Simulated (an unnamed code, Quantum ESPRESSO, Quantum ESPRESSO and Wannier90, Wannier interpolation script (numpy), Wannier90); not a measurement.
# FeCo: intrinsic Hall effects

Aim: the intrinsic anomalous Hall and Nernst conductivities of FeCo, and how far they are converged.

Main program and level: Quantum ESPRESSO and Wannier90; PBE, plane waves, spinors with spin–orbit coupling; Wannier interpolation.

## 1. Starting point

It takes space group Pm-3m (No. 221, cubic). The conventional cell has a = 2.857 Å, b = 2.857 Å, c = 2.857 Å, α = 90.00°, β = 90.00°, γ = 90.00°. Nearest to Fe lie 8 Co at 2.47 Å. Nearest to Co lie 8 Fe at 2.47 Å. Farther neighbours are not listed.

The cell is taken from the Crystallography Open Database. 

## 2. The state with spin–orbit coupling

Without spin–orbit coupling the anomalous Hall conductivity of a collinear magnet vanishes, so the run uses two-component states. It also sets the energy scale for the windows of the Wannier step. With the coupling on, the direction of the moments lowers the symmetry and decides which components may be finite.

Starting order: parallel moments, majority spin along (0.00, 0.00, 1.00).

Input file scf.in:

```
&control
  calculation = 'scf', prefix = 'w', outdir = './tmp', pseudo_dir = './pseudo'
/
&system
  ibrav = 0, nat = 2, ntyp = 2
  ecutwfc = 82
  occupations = 'smearing', smearing = 'fd', degauss = 0.003675
  nbnd = 55
  noncolin = .true., lspinorb = .true.
  starting_magnetization(1) = 0.262, angle1(1) = 0.0000, angle2(1) = 0.0000
  starting_magnetization(2) = 0.176, angle1(2) = 0.0000, angle2(2) = 0.0000
/
&electrons
  conv_thr = 1e-09, mixing_beta = 0.4, mixing_mode = 'plain', electron_maxstep = 100
/
CELL_PARAMETERS angstrom
 2.85700000 0.00000000 0.00000000
 0.00000000 2.85700000 0.00000000
 0.00000000 0.00000000 2.85700000
ATOMIC_SPECIES
 Fe 1.0 Fe.upf
 Co 1.0 Co.upf
ATOMIC_POSITIONS crystal
 Fe 0.50000000 0.50000000 0.50000000
 Co 0.00000000 0.00000000 0.00000000
K_POINTS automatic
 7 7 7 0 0 0
```

The run is started by

```sh
OMP_NUM_THREADS=1 mpirun -n 2 pw.x -nk 2 -in scf.in > scf.out
```

Output:

```text
[excerpt: banner, timings and solver notes left out]
Program PWSCF v.7.5 starts
     bravais-lattice index     =            0
     lattice parameter (alat)  =       5.3989  a.u.
     unit-cell volume          =     157.3719 (a.u.)^3
     number of atoms/cell      =            2
     number of atomic types    =            2
     number of electrons       =        33.00
     number of Kohn-Sham states=           55
     kinetic-energy cutoff     =      82.0000  Ry
     charge density cutoff     =     328.0000  Ry
     scf convergence threshold =      1.0E-09
     mixing beta               =       0.4000
     number of iterations used =            8  plain     mixing
     Exchange-correlation= PBE
                           (   1   4   3   4   0   0   0)
     Noncollinear calculation with spin-orbit
     celldm(1)=   5.398948  celldm(2)=   0.000000  celldm(3)=   0.000000
     celldm(4)=   0.000000  celldm(5)=   0.000000  celldm(6)=   0.000000
     crystal axes: (cart. coord. in units of alat)
               a(1) = (   1.000000   0.000000   0.000000 )
               a(2) = (   0.000000   1.000000   0.000000 )
               a(3) = (   0.000000   0.000000   1.000000 )
     reciprocal axes: (cart. coord. in units 2 pi/alat)
               b(1) = (  1.000000  0.000000  0.000000 )
               b(2) = (  0.000000  1.000000  0.000000 )
               b(3) = (  0.000000  0.000000  1.000000 )
     PseudoPot. # 1 for Fe read from file:
     ./pseudo/Fe.upf
     Pseudo is Norm-conserving + core correction, Zval = 16.0
     Generated using ONCVPSP code by D. R. Hamann
     PseudoPot. # 2 for Co read from file:
     ./pseudo/Co.upf
     Pseudo is Norm-conserving + core correction, Zval = 17.0
     Generated using ONCVPSP code by D. R. Hamann
     atomic species   valence    mass     pseudopotential
     Fe               16.00     1.00000     Fe( 1.00)
     Co               17.00     1.00000     Co( 1.00)
     16 Sym. Ops., with inversion, found
   Cartesian axes
     site n.     atom                  positions (alat units)
         1        Fe     tau(   1) = (   0.5000000   0.5000000   0.5000000  )
         2        Co     tau(   2) = (   0.0000000   0.0000000   0.0000000  )
     number of k points=    40  Fermi-Dirac smearing, width (Ry)=  0.0037
                       cart. coord. in units 2pi/alat
        k(    1) = (   0.0000000   0.0000000   0.0000000), wk =   0.0029155
        k(    2) = (   0.0000000   0.0000000   0.1428571), wk =   0.0058309
[... cut ...]
    16.0789  16.1288  16.2629  16.3429  16.4087  16.8740  17.1391  17.1816
    18.9141  19.0026  19.1176  19.2854  19.9095  20.0966  20.8182  21.5041
    24.4514  25.7141  25.8154  26.8496  32.0556  32.5004  33.7820  34.0702
    34.9750  35.3988  36.4261  36.8605  42.4117  42.7197  43.1647
          k = 0.2857 0.4286 0.2857 (  1973 PWs)   bands (ev):
   -77.9399 -76.0258 -70.6038 -67.4573 -42.1660 -41.7013 -40.6793 -39.4698
   -39.0025 -38.6548 -37.4102 -36.9362 -36.2572 -33.8174 -33.3393 -32.9713
    13.5764  13.9006  14.1513  14.3656  14.5750  14.6037  14.8836  15.3288
    15.9305  16.1427  16.1788  16.2705  16.3525  16.4397  16.5349  16.6350
    18.9550  19.0919  19.3051  19.3446  19.7758  21.2305  21.3762  22.8330
    26.3353  27.2984  27.4915  28.2159  28.9665  29.6931  29.7588  30.3469
    34.0742  34.5261  36.3181  36.7942  44.2656  44.3739  46.0852
          k = 0.4286 0.4286 0.2857 (  1968 PWs)   bands (ev):
   -77.9389 -76.0248 -70.6023 -67.4555 -42.1706 -41.7009 -40.6852 -39.4739
   -39.0012 -38.6613 -37.4178 -36.9363 -36.2660 -33.8259 -33.3387 -32.9816
    13.5777  13.8800  14.1349  14.1984  15.0634  15.0931  15.1114  15.3119
    15.9030  15.9301  16.3349  16.3746  16.4051  16.4751  16.4948  16.5839
    19.0054  19.0366  19.5837  19.8927  20.7860  22.2024  22.3151  23.3921
    24.7683  25.9381  26.3586  27.2919  28.5777  29.2269  30.5602  31.1312
    31.3659  31.8681  33.3562  33.9003  46.5771  46.6354  47.6814
     the Fermi energy is    18.4146 ev
!    total energy              =    -556.69030473 Ry
     estimated scf accuracy    <          7.2E-10 Ry
     smearing contrib. (-TS)   =      -0.00072977 Ry
     internal energy E=F+TS    =    -556.68957495 Ry
     The total energy is F=E-TS. E is the sum of the following terms:
     one-electron contribution =    -238.00820892 Ry
     hartree contribution      =     140.18184734 Ry
     xc contribution           =     -91.64714393 Ry
     ewald contribution        =    -367.21606944 Ry
     total magnetization       =     0.00     0.00     4.55 Bohr mag/cell
     absolute magnetization    =     4.89 Bohr mag/cell
     convergence has been achieved in  12 iterations
     XML data file, charge density, pseudopotentials, collected wavefunctions
     Called by init_run:
     Called by electrons:
     Called by c_bands:
     Called by *egterg:
     Called by h_psi:
                                        0.00s GPU  (     835 calls)
     General routines
     Parallel routines
=------------------------------------------------------------------------------=
   JOB DONE.
=------------------------------------------------------------------------------=
=------------------------------------------------------------------------------=
   JOB DONE.
=------------------------------------------------------------------------------=
```

Run time: 61 s. Hardware: 2 MPI ranks of Arm Neoverse V1, shared host.

Read from the output:

```
Fermi energy           : 18.41 eV
magnetization          : 0, 0, 4.55 μB
absolute magnetization : 4.89 μB
```

Spin moment in the sphere by atom:

```
atom  x (μB)  y (μB)  z (μB)  size
 Fe1    0.00    0.00    2.87  2.87
 Co2    0.00    0.00    1.82  1.82
```

The run ends ferromagnetic, in the typed pattern.

## 3. Reference path

A path that lies mostly off the mesh serves as the test of the interpolation.

Input file bands.in:

```
&control
  calculation = 'bands', prefix = 'w', outdir = './tmp', pseudo_dir = './pseudo', verbosity = 'low'
/
&system
  ibrav = 0, nat = 2, ntyp = 2
  ecutwfc = 82
  occupations = 'smearing', smearing = 'fd', degauss = 0.003675
  nbnd = 55
  noncolin = .true., lspinorb = .true.
  starting_magnetization(1) = 0.262, angle1(1) = 0.0000, angle2(1) = 0.0000
  starting_magnetization(2) = 0.176, angle1(2) = 0.0000, angle2(2) = 0.0000
/
&electrons
  conv_thr = 1e-09, mixing_beta = 0.4, mixing_mode = 'plain', electron_maxstep = 100, diago_full_acc = .true.
/
CELL_PARAMETERS angstrom
 2.85700000 0.00000000 0.00000000
 0.00000000 2.85700000 0.00000000
 0.00000000 0.00000000 2.85700000
ATOMIC_SPECIES
 Fe 1.0 Fe.upf
 Co 1.0 Co.upf
ATOMIC_POSITIONS crystal
 Fe 0.50000000 0.50000000 0.50000000
 Co 0.00000000 0.00000000 0.00000000
K_POINTS crystal_b
6
 0.00000000 0.00000000 0.00000000 10
 0.00000000 0.50000000 0.00000000 10
 0.50000000 0.50000000 0.00000000 10
 0.00000000 0.00000000 0.00000000 10
 0.50000000 0.50000000 0.50000000 10
 0.00000000 0.50000000 0.00000000 10
```

The run is started by

```sh
OMP_NUM_THREADS=1 mpirun -n 2 pw.x -nk 2 -in bands.in > bands.out
```

Output:

```text
[excerpt: banner, timings and solver notes left out]
[banner, memory and clock lines left out]
     bravais-lattice index     =            0
     lattice parameter (alat)  =       5.3989  a.u.
     unit-cell volume          =     157.3719 (a.u.)^3
     number of atoms/cell      =            2
     number of atomic types    =            2
     number of electrons       =        33.00
     number of Kohn-Sham states=           55
     kinetic-energy cutoff     =      82.0000  Ry
     charge density cutoff     =     328.0000  Ry
     Exchange-correlation= PBE
[...]
-77.9434 -76.0295 -70.6089 -67.4631 -42.1579 -41.6838 -40.6699 -39.4584
   -38.9799 -38.6446 -37.4024 -36.9080 -36.2467 -33.8070 -33.3043 -32.9586
    12.9861  13.0792  13.4835  13.6361  14.4567  14.6425  15.4060  15.4085
    15.7499  15.7531  16.0910  16.3602  16.7478  17.2499  17.2754  17.2982
    17.4121  17.5507  18.0385  18.1466  18.1503  19.1318  19.5475  20.5079
    34.0369  34.0373  34.1877  34.1884  34.6023  34.6242  34.6247  34.7798
    34.7826  34.9489  34.9533  35.7499  36.7392  37.1088  37.2145
     XML data file, pseudopotentials, collected wavefunctions
                                        0.00s GPU  (     964 calls)
                                        0.00s GPU  (     964 calls)
```

It took 45 s on 2 MPI ranks.

## 4. Non-self-consistent run

This interface needs every point of a uniform mesh, without symmetry, and many empty states for the outer window.

Input file nscf.in:

```
&control
  calculation = 'nscf', prefix = 'w', outdir = './tmp', pseudo_dir = './pseudo', verbosity = 'low'
/
&system
  ibrav = 0, nat = 2, ntyp = 2
  ecutwfc = 82
  occupations = 'smearing', smearing = 'fd', degauss = 0.003675
  nbnd = 90
  noncolin = .true., lspinorb = .true.
  starting_magnetization(1) = 0.262, angle1(1) = 0.0000, angle2(1) = 0.0000
  starting_magnetization(2) = 0.176, angle1(2) = 0.0000, angle2(2) = 0.0000
  nosym = .true., noinv = .true.
/
&electrons
  conv_thr = 1e-09, mixing_beta = 0.4, mixing_mode = 'plain', electron_maxstep = 100, diago_full_acc = .true.
/
CELL_PARAMETERS angstrom
 2.85700000 0.00000000 0.00000000
 0.00000000 2.85700000 0.00000000
 0.00000000 0.00000000 2.85700000
ATOMIC_SPECIES
 Fe 1.0 Fe.upf
 Co 1.0 Co.upf
ATOMIC_POSITIONS crystal
 Fe 0.50000000 0.50000000 0.50000000
 Co 0.00000000 0.00000000 0.00000000
K_POINTS crystal
125
 0.0000000000 0.0000000000 0.0000000000 0.00800000
 0.0000000000 0.0000000000 0.2000000000 0.00800000
 0.0000000000 0.0000000000 0.4000000000 0.00800000
 ... (the rest of the uniform mesh)
```

The run is started by

```sh
OMP_NUM_THREADS=1 mpirun -n 2 pw.x -nk 2 -in nscf.in > nscf.out
```

Output:

```text
[excerpt: banner, timings and solver notes left out]
[banner, memory and clock lines left out]
     bravais-lattice index     =            0
     lattice parameter (alat)  =       5.3989  a.u.
     unit-cell volume          =     157.3719 (a.u.)^3
     number of atoms/cell      =            2
     number of atomic types    =            2
     number of electrons       =        33.00
     number of Kohn-Sham states=           90
     kinetic-energy cutoff     =      82.0000  Ry
     charge density cutoff     =     328.0000  Ry
[...]
new r_m :   0.3572 (alat units)  1.9287 (a.u.) for type    2
     The potential is recalculated from file :
     ./tmp/w.save/charge-density
     Starting wfcs are   40 randomized atomic wfcs +   50 random wfcs
     Band Structure Calculation
     End of band structure calculation
     Number of k-points >= 100: set verbosity='high' to print the bands.
     the Fermi energy is    18.4036 ev
     (compare with:    18.4146 eV, computed in scf)
     XML data file, pseudopotentials, collected wavefunctions
                                        0.00s GPU  (    2308 calls)
                                        0.00s GPU  (    2308 calls)
```

Run time: 3.9 min. Hardware: 2 MPI ranks; 7.8 min of CPU time.

## 5. Overlaps, projections and spin matrices

Overlaps between neighbouring points give spreads and the position operator; the spin matrices serve the spin current.

Input file pw2wan.in:

```
&inputpp
  outdir = './tmp', prefix = 'w', seedname = 'w'
  write_mmn = .true., write_amn = .true., write_spn = .true., spn_formatted = .true.
/
```

The run is started by

```sh
OMP_NUM_THREADS=1 mpirun -n 2 pw2wannier90.x -in pw2wan.in > pw2wannier90.out
```

Output:

```text
[excerpt: banner, timings and solver notes left out]
[banner, memory and clock lines left out]
     Reading nscf_save data
     ./tmp/w.save/
     IMPORTANT: XC functional enforced from input :
     Exchange-correlation= PBE
                           (   1   4   3   4   0   0   0)
     Any further DFT definition will be discarded
     Please, verify this is what you really want
     Reading collected, re-writing distributed wavefunctions
      Spin CASE ( non-collinear )
  Wannier mode is: standalone
  -----------------
  *** Reading nnkp
  -----------------
[...]
0.500000    0.500000    0.500000  1  1  1    1.000000
[... cut ...]
  *** Compute  A projections
  Number of local k points =      125
  AMN calculated
  ---------------
  *** Compute  M
  ---------------
  Number of local k points =      125
  MMN calculated
  ------------------
  *** Compute  Spin
  ------------------
  Number of local k points =      125
  SPIN calculated
  *** Orbital terms are not computed
  *** SHC terms are not computed
  ----------------
  *** Write bands
  ----------------
  *** Plot info is not printed
  *** Parity info is not printed
  ------------
  *** Stop pp
  ------------
     Internal routines:
     Internal routines:
```

Run time: 63 s. Hardware: 2 MPI ranks.

## 6. Wannier90

The subspace is chosen for smoothness across the zone with the frozen states kept; with no localisation steps the functions are the projections of the trial orbitals on that subspace.

Input file w.win:

```
num_wann = 36
num_bands = 74
exclude_bands = 1-16
dis_win_max = 68.38
dis_froz_max = 21.41
dis_num_iter = 40
dis_conv_tol = 1e-7
dis_mix_ratio = 0.8
num_iter = 0
conv_tol = 1e-6
conv_window = 4
num_print_cycles = 50
guiding_centres = true
spinors = true
spn_formatted = true
write_u_matrices = true
begin projections
f=0.500000,0.500000,0.500000:s;p;d
f=0.000000,0.000000,0.000000:s;p;d
end projections
begin unit_cell_cart
ang
 2.85700000 0.00000000 0.00000000
 0.00000000 2.85700000 0.00000000
 0.00000000 0.00000000 2.85700000
end unit_cell_cart
begin atoms_frac
Fe 0.50000000 0.50000000 0.50000000
Co 0.00000000 0.00000000 0.00000000
end atoms_frac
mp_grid = 5 5 5
begin kpoints
 0.0000000000 0.0000000000 0.0000000000
 0.0000000000 0.0000000000 0.2000000000
 0.0000000000 0.0000000000 0.4000000000
 ... (the rest of the uniform mesh)
end kpoints
```

The run is started by

```sh
OMP_NUM_THREADS=1 mpirun -n 2 wannier90.x w > wannier90.out
```

Output:

```text
[excerpt: banners, tables of k-points and intermediate centres left out]
                                    SYSTEM
                                    ------
                              Lattice Vectors (Ang)
                    a_1     2.857000   0.000000   0.000000
                    a_2     0.000000   2.857000   0.000000
                    a_3     0.000000   0.000000   2.857000
                   Unit Cell Volume:      23.32012  (Ang^3)
                        Reciprocal-Space Vectors (Ang^-1)
                    b_1     2.199225   0.000000   0.000000
                    b_2     0.000000   2.199225   0.000000
                    b_3     0.000000   0.000000   2.199225
 *----------------------------------------------------------------------------*
 |   Site       Fractional Coordinate          Cartesian Coordinate (Ang)     |
 +----------------------------------------------------------------------------+
 | fe   1   0.50000   0.50000   0.50000   |    1.42850   1.42850   1.42850    |
 | co   1   0.00000   0.00000   0.00000   |    0.00000   0.00000   0.00000    |
 *----------------------------------------------------------------------------*
                                ------------
                                K-POINT GRID
[... cut ...]
  WF centre and spread   18  (  1.428500,  1.428500,  1.428500 )     0.55571911
  WF centre and spread   19  (  0.000000,  0.000000, -0.000000 )     1.60444886
  WF centre and spread   20  (  0.000000, -0.000000, -0.000000 )     1.61904451
  WF centre and spread   21  ( -0.000000,  0.000000, -0.000000 )     1.54268328
  WF centre and spread   22  (  0.000000, -0.000000,  0.000000 )     1.56434225
  WF centre and spread   23  ( -0.000000, -0.000000,  0.000000 )     1.54264445
  WF centre and spread   24  ( -0.000000, -0.000000, -0.000000 )     1.56438723
  WF centre and spread   25  (  0.000000, -0.000000,  0.000000 )     1.54264445
  WF centre and spread   26  (  0.000000, -0.000000, -0.000000 )     1.56438723
  WF centre and spread   27  ( -0.000000,  0.000000, -0.000000 )     0.48506369
  WF centre and spread   28  ( -0.000000, -0.000000, -0.000000 )     0.52588146
  WF centre and spread   29  (  0.000000,  0.000000, -0.000000 )     0.50365065
  WF centre and spread   30  (  0.000000, -0.000000, -0.000000 )     0.52269508
  WF centre and spread   31  (  0.000000,  0.000000,  0.000000 )     0.50365065
  WF centre and spread   32  ( -0.000000,  0.000000,  0.000000 )     0.52269508
  WF centre and spread   33  ( -0.000000,  0.000000,  0.000000 )     0.48507230
  WF centre and spread   34  ( -0.000000, -0.000000,  0.000000 )     0.52587858
  WF centre and spread   35  ( -0.000000,  0.000000,  0.000000 )     0.50365595
  WF centre and spread   36  ( -0.000000, -0.000000,  0.000000 )     0.52269957
  Sum of centres and spreads ( 25.713000, 25.713000, 25.713000 )    36.02815829
         Spreads (Ang^2)       Omega I      =    19.668195893
        ================       Omega D      =     0.000002205
                               Omega OD     =    16.359960195
    Final Spread (Ang^2)       Omega Total  =    36.028158293
 Writing checkpoint file w.chk... done
 *---------------------------------------------------------------------------*
 |                               PLOTTING                                    |
 *---------------------------------------------------------------------------*
 *===========================================================================*
 *===========================================================================*
 All done: wannier90 exiting
```

Hardware: 2 MPI ranks.

Wannier90's subspace iteration was stopped at its cap, which is common practice; the check of the interpolation is the first test of the model.

Numbers from this step:

- gauge-invariant spread: 19.67 Å²
- diagonal spread: 2.21e-6 Å²
- off-diagonal spread: 16.36 Å²
- total spread: 36.03 Å²

(Part 1 of 3 ends here.)

[Logs and program files are shortened in this print: banners, set-up blocks, solver, clock and traceback lines can be left out without a mark of their own.]

[Logs are printed without paths, hosts, clocks, repeated set-up lines and the standing remarks that a program may print on its own settings, such as how far it seeks lower states.]

[Hosts, paths, dates, database ids (printed as entryN), source tags and the programs' standing remarks are cut or masked in the printed files.]

[Where a cell is said to come from a database of computed structures, the database is the Materials Project.]

[Lattice constants of own cells that a recipe calls measured were typed without a cited source.]
